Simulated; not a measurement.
# V_Mg (0) in a 72-atom cell of MgF2 (P4_2/mnm), part 2 of 2

One charge state (0) of a vacancy in MgF2 (P4_2/mnm), run in a cell of 72 host atoms with 1 Mg taken out.

Plane-wave PAW DFT, PBEsol and r2SCAN; relaxation and single points of a defect supercell.

So far: Starting point; Relaxing the atoms, PBEsol.

## 2. Relaxing the atoms, PBEsol (continued)

Level of this step: plane-wave PAW DFT, PBEsol; relaxation of all atoms of a defect supercell; PAW set soft_1.

Relaxation path:

```
step  energy less that of the first step (eV)  largest force component (eV/Å)
   1                                   0.0000                          1.4146
   2                                  -0.5420                          1.0808
   3                                  -1.1264                          0.1086
   4                                  -1.1346                          0.0263
   5                                  -1.1355                          0.0114
```

The atoms that moved most (Å, from the sites as typed, ahead of the random displacement, the mean shift of all atoms taken out):

```
atom      dx      dy      dz  length
 F48   0.079  -0.069  -0.172   0.202
 F34  -0.078   0.070   0.172   0.201
 F28  -0.067   0.081  -0.171   0.201
 F54   0.068  -0.080   0.171   0.201
 F21  -0.033   0.043   0.011   0.055
 F47   0.033  -0.043  -0.011   0.055
 F39   0.043  -0.033   0.011   0.055
 F29  -0.043   0.033  -0.011   0.055
```

The largest force component ends at 0.0114 eV/Å, within the tolerance of 0.02 eV/Å. The energy fell by 1.14 eV, counted from the randomly displaced start.

Neighbours of the ideal centre at the end:

```csv
atom,distance (Å)
F15,2.030
F70,2.033
F54,2.196
F34,2.202
F48,2.202
F28,2.206
Mg56,3.029
Mg62,3.036
```

## 3. Single point on the relaxed structure

The relaxed structure is kept and the sampling changed to a 2×2×2 shifted mesh. This run also reports how far each state near the gap is spread.

The sampling is now a 2×2×2 shifted mesh.

Contents of q0.point/input.yaml:

```yaml
crystal:
  checkpoint: "../q0.relax_smeared.run"
  host: checkpoint
basis:
  ecutwfc: 420
  xc_grid: 2
hamiltonian:
  xc: pbesol
  pseudopotentials: { kind: paw, paw: { folder: soft_1 }, xc_functional: pbe }
kpoints:
  mp_grid: { grid: [2, 2, 2], shift: [0.5, 0.5, 0.5] }
scf:
  occupations: { method: fermi_dirac, width: 0.01 }
  max_iter: 80
output:
  forces: true
  eigenvalues: true
  charged_corrections:
    epsilon: [2.03, 2.03, 2.06]
    static_epsilon: [5.73, 5.73, 4.84]
    defect_position: [0.5, 0.5, 0.666667]
  eigenstates: { localisation: true }
  populations: true
  band_densities: [{ bands: [v1, v1] }, { bands: [c1, c1] }]
  write_density: true
  write_potential: true
  volumetric_format: npy
  elf: true
checkpoint:
  read: "../q0.relax_smeared.run"
  write: "../q0.point.run"
  compress: false
  write_wavefunctions: false
  write_every: 100000
```

Launch:

```bash
dft run input.yaml --threads 4 --pin off --max-ram 15073MiB --backend cpu --events-out ev --progress --plain --runs-dir out
```

Numbers of over 12 decimals in the logs are rounded to 6 here.

The log of the run:

```text
[...]
crystal.checkpoint: the structure is that of <dir>, a `relax` run, at its step 5: its result, under pbesol at a charge of 0 e; 71 atoms read, 0 with a starting moment; crystal.structure_sha256 for this input is
[...]
Crystal: 71 atoms, lattice volume = 791.292 Å³
Basis set: ecut = 420 eV, 15483 PW (Γ), exchange–correlation on 128×128×128 points (8 copies of the dense FFT grid, shifted against one another)
Bands: 354, of which v1, the nominal top of the filled ones, is band 283 counted from 1 (282 counted from 0)
Symmetry: 1 space group operations
[...]
k-points: 4 of 8 (time reversal used)
[...]
Stability of the state it starts from, as read at its close in the unpolarized treatment: not read negative (Ritz values of 1 − χ₀K, real part plus size of imaginary part, from 1.0 to 1.2, by its mixing steps under no symmetry)
[...]
iter 1 solved again at ethr=8.75e-6 eV; its pass at ethr=3.10e-3 eV (dr2=4.95e-2 eV) is discarded
[...]
SCF iter  17: F=-82505.350514 eV  HF=-82505.350514 eV  |F-HF|=5.01e-8  |Δ(HF+E_count)|=   1.24e-9  Δρ=3.63e-6  dr2=6.41e-8  ethr=1.77e-11  ⟨swp⟩=7.0  Hψ=7308  notcnv=0
SCF 1 converged in 17 iterations: F = -82505.350514 eV  dr2 = 6.41e-8
[...]
SCF converged after 17 iterations
Free energy (F): -82505.350514 eV
[...]
Internal energy: -82505.329160 eV  (E = F + TS)
E sigma→0 (E₀):  -82505.339837 eV
Entropy (-TS):   -0.021354 eV (-0.301 meV/atom)
Fermi energy:    1.828975 eV
[...]
--- Forces (eV/Å), atoms counted from 1 ---
  atom   1  Mg     0.00095290     0.00178227    -0.01165278
  atom   2  Mg     0.00392289     0.00339425     0.01070228
  [... 12 atoms left out ...]
  atom  15  F     -0.01650908    -0.01515001    -0.00081624
  [... 12 atoms left out ...]
  atom  28  F     -0.01337567    -0.00587336     0.00932346
  [... 5 atoms left out ...]
  atom  34  F      0.00297623     0.00816423    -0.00858085
  [... 13 atoms left out ...]
  atom  48  F     -0.00440818    -0.00950270     0.00996290
  [... 2 atoms left out ...]
  atom  51  F     -0.00048422    -0.00350835     0.00054449
  [... 1 atom left out ...]
  atom  53  F      0.00387725     0.00186799    -0.00116713
  atom  54  F      0.01173927     0.00418990    -0.00814361
  [... 1 atom left out ...]
  atom  56  Mg    -0.00349419    -0.00237077     0.00310155
  [... 5 atoms left out ...]
  atom  62  Mg     0.00673547     0.00636749    -0.00488176
  [... 7 atoms left out ...]
  atom  70  F      0.01565951     0.01422265     0.00012464
  [... 1 atom left out ...]
  max |Σ_I F_I| component: 8.47e-6 eV/Å
--- Band table (eV) ---
[...]
[... further k-points left out ...]
--- Löwdin populations: 71 sites ---
  site symbol       q [e]
     0     Mg      8.3437
     1     Mg      8.3438
  [... 12 atoms left out ...]
    14      F      7.6199
  [... 12 atoms left out ...]
    27      F      7.6311
  [... 5 atoms left out ...]
    33      F      7.6311
  [... 13 atoms left out ...]
    47      F      7.6312
  [... 2 atoms left out ...]
    50      F      7.7629
  [... 1 atom left out ...]
    52      F      7.7628
    53      F      7.6311
  [... 1 atom left out ...]
    55     Mg      8.3380
  [... 5 atoms left out ...]
    61     Mg      8.3380
  [... 7 atoms left out ...]
    69      F      7.6198
  [... 1 atom left out ...]
  spilling = 0.004139 (of n_electrons = 566.000000)
--- Band densities, each state counted as filled ---
  window                                       electrons  max residual (eV)  cut levels
  bands: [v1, v1]                               2.000000             1.1e-9           0
  bands: [c1, c1]                               2.000000             6.7e-9           0
```

Elapsed: 2.5 min, on 4 threads of Arm Neoverse V1, shared host; peak memory 4.8 GiB.

Under PBEsol at a 2×2×2 shifted mesh the largest force component on this structure is 0.02 eV/Å.

States next to the filling edge at the first k-point, on the run's own zero (eigenstates.tsv). The participation number counts the atoms that a state is spread over, of 71; bands count from 0.

```
spin  band  energy (eV)  occupation  participation  largest share on  share
both   278        1.699        2.00           14.2               F48   0.12
both   279        1.766        2.00           10.5               F15   0.15
both   280        1.777        1.99            9.2               F34   0.16
both   281        1.783        1.98            8.5               F70   0.21
both   282        1.816        1.57            9.6               F15   0.14
both   283        1.845        0.35           17.5               F28   0.10
both   284        9.480        0.00           68.2               F24   0.02
both   285       10.650        0.00           55.0               F21   0.02
both   286       10.735        0.00           53.6                F3   0.03
both   287       10.832        0.00           53.2               F11   0.04
both   288       11.722        0.00           60.2               F22   0.03
```

Valence electrons by atom (Löwdin), nearest atoms first, with the excess over far atoms of the same element, which can also hold differences between inequivalent host sites (the log counts sites from 0):

| atom | distance from the centre (Å) | electrons | excess |
| --- | --- | --- | --- |
| F15 | 2.03 | 7.620 | -0.144 |
| F70 | 2.03 | 7.620 | -0.144 |
| F54 | 2.20 | 7.631 | -0.133 |
| F34 | 2.20 | 7.631 | -0.133 |
| F48 | 2.20 | 7.631 | -0.133 |
| F28 | 2.21 | 7.631 | -0.133 |
| Mg56 | 3.03 | 8.338 | -0.006 |
| Mg62 | 3.04 | 8.338 | -0.006 |

Electrostatic potential energy in the ab plane at fractional z = 0.667, through the centre, with atoms of Mg and F within 0.45 Å of it. With pseudopotentials it is smooth inside the atoms' cores, unlike the true potential.

Ten even steps from '0' (-45 eV) to '9' (13 eV), each cell a mean:
```
01689999998400168999999840
46889999768754688999987775
88899996214888889999721388
99999995103899999999610279
99999997436999999999843599
99999988889999999999888999
99855789999999996578999999
99511489999999962138999999
88511489999999972138999998
67755899999999996579999887
03789999999999999999999861
00689999999999999999999730
01689999999999999999999840
46889999889999999999987775
88899997325999999999832478
99999995103899999999710279
99999997325999999999832489
99999998889999999998888999
99965789999999997678999999
99621489999999972138999999
88510389999988861038999998
67754799998876774469999887
13789999998511378999999861
00589999997300068999998730
```
Columns run along a (9.3 Å; values clipped at the 3rd and 97th percentile), rows up along b (9.3 Å). Atoms in or near the plane, at fractional coordinates: Mg at (0.00, 0.00), F at (0.35, 0.35), F at (0.15, 0.15), Mg at (0.00, 0.50), F at (0.35, 0.85), F at (0.15, 0.66), Mg at (0.50, 0.00), F at (0.85, 0.35), F at (0.65, 0.15), F at (0.85, 0.85), F at (0.65, 0.66).

Valence density in the ab plane at fractional z = 0.667, through the centre, with atoms of Mg and F within 0.45 Å of it. It is the smooth field of the valence electrons, not physical close to the nuclei.

Values in e/Å³, 13 rows by 16 columns, each cell a mean:
```
 6  0  0  0  0  1  0  3  6  0  0  0  0  1  0  3
 0  0  0  0  1  8  4  0  0  0  0  0  1  7  4  0
 0  0  0  0  1  4  2  0  0  0  0  0  1  4  2  0
 0  1  3  1  0  0  0  0  0  1  3  1  0  0  0  0
 0  2  9  3  0  0  0  0  0  2  9  3  0  0  0  0
 3  0  1  0  0  0  0  0  0  0  1  0  0  0  0  2
14  1  0  0  0  0  0  0  0  0  0  0  0  0  0  8
 1  0  0  0  0  2  1  0  0  0  0  0  0  2  1  1
 0  0  0  0  1  9  4  0  0  0  0  0  1  8  5  0
 0  0  0  0  0  1  1  0  0  0  0  0  0  1  1  0
 0  2  7  2  0  0  0  0  0  1  7  3  0  0  0  0
 0  1  5  2  0  0  0  0  0  1  5  2  0  0  0  0
12  1  0  0  0  0  0  7 12  1  0  0  0  0  0  7
```
Columns run along a (9.3 Å), rows up along b (9.3 Å). Atoms in or near the plane, at fractional coordinates: Mg at (0.00, 0.00), F at (0.35, 0.35), F at (0.15, 0.15), Mg at (0.00, 0.50), F at (0.35, 0.85), F at (0.15, 0.66), Mg at (0.50, 0.00), F at (0.85, 0.35), F at (0.65, 0.15), F at (0.85, 0.85), F at (0.65, 0.66).

ELF in the ab plane at fractional z = 0.667, through the centre, with atoms of Mg and F within 0.45 Å of it. It is the smooth field of the valence electrons, not physical close to the nuclei.

Ten even steps from '_' (0.00) to '@' (0.82), each cell a mean:
```
----__________::====....------__________..----....--
::__________::##@@@@##::..::..________::**%%@@##::..
____________++@@@@%%@@##..____________==@@@@%%@@##::
____________++@@%%##@@%%--____________==@@%%##@@%%--
____________--%%@@@@@@##::____________::##@@@@@@##::
__..--++++::..--**##**--______::++++--..::**##**--__
__==%%@@@@%%--__..::..______--##@@@@%%==....::..____
..**@@%%##@@##::__________..++@@%%##@@%%::__________
..**@@%%##@@##::__________..**@@@@%%@@##::__________
__::##@@@@%%++..____________==%%@@@@%%++..__________
--::::++**++::______________..==****++::________..--
..--..__..______________________....____________::--
----__________..----::..________________..----....--
::..________::++%%@@%%++..____________..++%%%%##::..
____________==%%@@@@@@%%::____________==%%@@@@@@##::
____________++@@%%##@@%%--____________==@@%%##@@@@==
____________--%%@@%%@@##::____________::##@@@@@@%%--
____::====::..==##%%**--______::====::..--##%%##==..
__--##@@@@##--..::::..______--##@@@@%%--__..::..____
..**@@%%%%@@##..____________++@@@@%%@@##::__________
__**@@%%##@@##::____________++@@%%##@@%%::__________
__::##@@@@@@**..____________..##@@@@@@##..__________
--::::**##++::________..----::..**##**--________..--
..--..__..____________::::..--..__....__________::--
```
Columns run along a (9.3 Å), rows up along b (9.3 Å). Atoms in or near the plane, at fractional coordinates: Mg at (0.00, 0.00), F at (0.35, 0.35), F at (0.15, 0.15), Mg at (0.00, 0.50), F at (0.35, 0.85), F at (0.15, 0.66), Mg at (0.50, 0.00), F at (0.85, 0.35), F at (0.65, 0.15), F at (0.85, 0.85), F at (0.65, 0.66).

## 4. Single point on the relaxed structure, r2SCAN

r2SCAN on the same structure is run to see how far the result rests on the functional, though not on the errors that semilocal functionals share; the sampling changes too, to one point at (¼, ¼, ¼), so differences hold both changes. This run also reports how far each state near the gap is spread.

The sampling is now one point at (¼, ¼, ¼).

Contents of q0.r2scan/input.yaml:

```yaml
crystal:
  checkpoint: "../q0.relax_smeared.run"
  host: checkpoint
basis:
  ecutwfc: 500
  xc_grid: 2
hamiltonian:
  xc: r2scan
  pseudopotentials: { kind: paw, paw: { folder: soft_1 } }
kpoints:
  mp_grid: { grid: [1, 1, 1], shift: [0.25, 0.25, 0.25] }
scf:
  occupations: { method: fermi_dirac, width: 0.01 }
  max_iter: 80
output:
  forces: true
  eigenvalues: true
  charged_corrections:
    epsilon: [2.03, 2.03, 2.06]
    static_epsilon: [5.73, 5.73, 4.84]
    defect_position: [0.5, 0.5, 0.666667]
  eigenstates: { localisation: true }
  populations: true
  band_densities: [{ bands: [v1, v1] }, { bands: [c1, c1] }]
  write_density: true
  write_potential: true
  volumetric_format: npy
checkpoint:
  write: "../q0.r2scan.run"
  compress: false
  write_wavefunctions: false
  write_every: 100000
```

The log of the run:

```text
[...]
Crystal: 71 atoms, lattice volume = 791.292 Å³
Basis set: ecut = 500 eV, 20053 PW (Γ), exchange–correlation on 144×144×144 points (8 copies of the dense FFT grid, shifted against one another)
Bands: 354, of which v1, the nominal top of the filled ones, is band 283 counted from 1 (282 counted from 0)
Symmetry: 1 space group operations
[...]
k-points: 1
[...]
SCF iter   1: F=—  HF=-83315.758285 eV  |F-HF|=—  |Δ(HF+E_count)|=         —  Δρ=1.12e-1  dr2=6.86e1  dr2_τ=8.49e-1  ethr=3.10e-3  ⟨swp⟩=6.0  Hψ=1364  notcnv=0  defer=22
[...]
SCF iter  31: F=-83297.521550 eV  HF=-83297.521550 eV  |F-HF|=3.44e-8  |Δ(HF+E_count)|=   1.15e-8  Δρ=2.32e-6  dr2=4.18e-8  dr2_τ=2.69e-9  ethr=1.77e-11  ⟨swp⟩=18.0  Hψ=2982  notcnv=0
SCF 1 converged in 31 iterations: F = -83297.521550 eV  dr2 = 4.18e-8
[...]
SCF converged after 31 iterations
Free energy (F): -83297.521550 eV
[...]
atom  70  F     -0.01551792    -0.01706646     0.00567658
  [... 1 atom left out ...]
  max |Σ_I F_I| component: 1.01e-2 eV/Å
--- Band table (eV) ---
[...]
--- Löwdin populations: 71 sites ---
  site symbol       q [e]
     0     Mg      8.3162
     1     Mg      8.3164
  [... 12 atoms left out ...]
    14      F      7.6315
  [... 12 atoms left out ...]
    27      F      7.6442
  [... 5 atoms left out ...]
    33      F      7.6441
  [... 13 atoms left out ...]
    47      F      7.6442
  [... 2 atoms left out ...]
    50      F      7.7834
  [... 1 atom left out ...]
    52      F      7.7833
    53      F      7.6441
  [... 1 atom left out ...]
    55     Mg      8.3113
  [... 5 atoms left out ...]
    61     Mg      8.3113
  [... 7 atoms left out ...]
    69      F      7.6314
  [... 1 atom left out ...]
  spilling = 0.003631 (of n_electrons = 566.000000)
--- Band densities, each state counted as filled ---
  window                                       electrons  max residual (eV)  cut levels
  bands: [v1, v1]                               2.000000             4.3e-9           0
  bands: [c1, c1]                               2.000000             3.3e-9           0
[key lines of the parts left out:]
Fermi energy:    1.267447 eV
```

Run time: 78 s. Hardware: 4 threads; peak memory 2.1 GiB; 5.1 min of CPU time.

Under r2SCAN at one point at (¼, ¼, ¼) the largest force component on this structure is 0.02 eV/Å.

Electrostatic potential energy in the ab plane at fractional z = 0.667, through the centre, with atoms of Mg and F within 0.45 Å of it. With pseudopotentials it is smooth inside the atoms' cores, unlike the true potential.

Values in eV, 13 rows by 16 columns, each cell a mean:
```
-33  -5   7  10  10   4   0 -25 -32  -6   7  10  10   5   1 -25
  4   7   9   9  -3 -34 -19   4   4   7   9   9   0 -32 -21   5
 10  10   9   7   2 -17  -4  10  10  10   9   8   3 -19  -7  10
 10   4 -12   0   7   8  10  11  11   6 -12  -2   7   8  10  10
  6 -11 -38 -13   9  10  11  12  12  -4 -36 -19   9   9   8   7
-24  -2   0   8  11  12  12  13  13  11   3   8  10   9   3 -18
-44 -12   7  10  11  12  12  13  13  13  12  12  11   8  -1 -39
-11   3   8  10   7  -9   2  12  13  12  12  11   8  -9  -6  -6
  8   9   9   8  -5 -37 -19  11  12  11  10   9  -1 -36 -25   8
 10  10   7   7   6  -1   6  11  11  11   8   7   6   0   5  10
  9  -5 -32 -12   8   9   9   9   9  -2 -30 -13   7   8   9   9
 -2  -4 -24  -5  10   9   6   0  -2  -4 -25  -8   9   9   6   0
-41  -9   7  10  10   8   0 -35 -41 -10   7  10  10   8   0 -35
```
Columns run along a (9.3 Å; values clipped at the 3rd and 97th percentile), rows up along b (9.3 Å). Atoms in or near the plane, at fractional coordinates: Mg at (0.00, 0.00), F at (0.35, 0.35), F at (0.15, 0.15), Mg at (0.00, 0.50), F at (0.35, 0.85), F at (0.15, 0.66), Mg at (0.50, 0.00), F at (0.85, 0.35), F at (0.65, 0.15), F at (0.85, 0.85), F at (0.65, 0.66).

## 5. Results

```
charge                                                                 : 0
total moment                                                           : none, the run has no spin polarisation
energy over the lowest state of this charge, uncorrected               : 0.14 eV
energy gained in the first finished relaxation of this state as set up : 1.14 eV, from the randomly displaced start
largest displacement from the ideal sites (PBEsol)                     : 0.20 Å
atoms nearest to the centre (PBEsol)                                   : F 2.03, F 2.03, F 2.20, F 2.20, F 2.20, F 2.21 Å
states at the filling edge (PBEsol, 2×2×2 shifted mesh)                : filled in part
states at the filling edge (r2SCAN, one point at (¼, ¼, ¼))            : filled in part
```

At charge 0 the cell relaxes by 1.14 eV from its start (a figure that depends in part on that start) in its first finished relaxation; after the last one (PBEsol) atoms stand up to 0.20 Å from the ideal sites. place-levels (PBEsol) holds charge 0 at 2 μB (lowest) and 0 μB (0.14 eV over the lowest), and puts (+1/0) at 0.00 eV (with band filling) and (0/−1) at 0.50 eV above the valence top, with a gap of 6.89 eV. Another run of this charge, with another spin or start, lies 0.14 eV lower under PBEsol at a 2×2×2 shifted mesh, a margin that sampling or further relaxation can turn. The energy fell by 1.136 eV from the randomly displaced start; against the sites as typed, F48 ends farthest off, by 0.20 Å, once the mean shift is taken out. Under PBEsol at a 2×2×2 shifted mesh, some levels at the filling edge are filled in part, under a smearing of 0.01 eV. Under r2SCAN at one point at (¼, ¼, ¼), some levels at the filling edge are filled in part, under a smearing of 0.01 eV. Fixed occupations did not converge here, and a width of 0.01 eV did. Keep in mind (PBEsol results): PBEsol makes the gap too small and tends to spread out bound carriers.

[Logs are printed without paths, hosts, clocks, repeated set-up lines and the standing remarks that a program may print on its own settings, such as how far it seeks lower states.]

[Hosts, paths, dates, database ids (printed as entryN), source tags and the programs' standing remarks are cut or masked in the printed files.]

[A defect's name tells the site on which it was built; relaxed atoms can leave that site.]

[For some hosts the program warned that the k-mesh of the response run may be too coarse for force constants and the static dielectric constant; such warnings are not shown here.]
